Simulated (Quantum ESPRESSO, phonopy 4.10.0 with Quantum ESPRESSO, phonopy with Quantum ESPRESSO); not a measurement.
# CaO (Lime): vibrational entropy S against temperature, fitted and tested on a withheld row

System: CaO (Lime), 1 Ca and 1 O in the cell, space group Fm-3m. Cell as run: a = 3.326, b = 3.326, c = 3.326 Å, angles 60.0, 60.0, 60.0°, 2 atoms.

Method: DFT LDA, scalar-relativistic, plane waves, PseudoDojo norm-conserving pseudopotentials (phonopy 4.10.0 with Quantum ESPRESSO 7.5). Settings shared by all rows: cutoff 84 Ry, 4×4×4 k-mesh, fixed occupations, 2×2×2 supercell, displacement 0.03 Å, n displaced cells 2, LO-TO term on. These are harmonic frequencies at zero temperature: anharmonic shifts and linewidths and thermal expansion are left out. The q mesh stands for a supercell only 6.7 Å across, so branches between the solved wavevectors are rough.

Harmonic thermodynamic functions per atom, summed by phonopy over a mesh off the zone centre; melting is ignored.

Computed values, one withheld:

```tsv
temperature (K)	vibrational entropy S (J/mol-atom/K)
0	0.00
50	0.36
100	3.04
200	11.65
300	19.40
400	25.65
500	?
600	35.06
700	38.76
800	41.99
900	44.86
1000	47.43
```

Choose a law, fit it, and give the withheld vibrational entropy S (temperature = 500 K).

**Law.** At high temperature the harmonic entropy is S = 3R [ln(T/θ₀) + 1] + b/T², with kθ₀ the geometric mean of ħω, so S − 3R ln T is a straight line in 1/T² (3R = 24.943 J/(mol K), T in K). Only rows from 300 K up are used. In symbols, S − 3R ln T = c0 + c1 (10⁴/T²), with vibrational entropy S in J/mol-atom/K.

**Fit.** Least squares on 7 rows: the means are 0.0371096 for 10⁴/T² and -124.322 for S − 3R ln T; the sums about the means are Sxx = 0.00829651 and Sxy = 0.163996. So c1 = Sxy/Sxx = 19.7669 and c0 = -124.322 − c1 × 0.0371096 = -125.055.

```tsv
temperature (K)	10⁴/T²	S − 3R ln T	computed	fit	computed − fit
300	0.11111	-122.8717	19.40	19.413	-0.013
400	0.0625	-123.7975	25.65	25.628	0.022
600	0.027778	-124.5012	35.06	35.055	0.005
700	0.020408	-124.6462	38.76	38.755	0.005
800	0.015625	-124.7469	41.99	41.991	-0.001
900	0.012346	-124.8149	44.86	44.864	-0.004
1000	0.01	-124.8729	47.43	47.446	-0.016
```

The intercept is 3R (1 − ln θ₀), so θ₀ = exp(1 − c0/3R) = 409 K, or 284 cm⁻¹.

**Prediction.** At temperature = 500 K, 10⁴/T² = 0.04, the fit gives S − 3R ln T = -124.2643, so the law predicts 30.749 J/mol-atom/K. The computed value is 30.76 J/mol-atom/K, 0.011 above the prediction (under 0.1 % of it). The row lies between fitted rows, so this is an interpolation.

[Host names and launcher messages were left out of these logs when they were recorded.]

[Logs are printed without paths, hosts, clocks, repeated set-up lines and the standing remarks that a program may print on its own settings, such as how far it seeks lower states.]

[Hosts, paths, dates, database ids (printed as entryN), source tags and the programs' standing remarks are cut or masked in the printed files.]
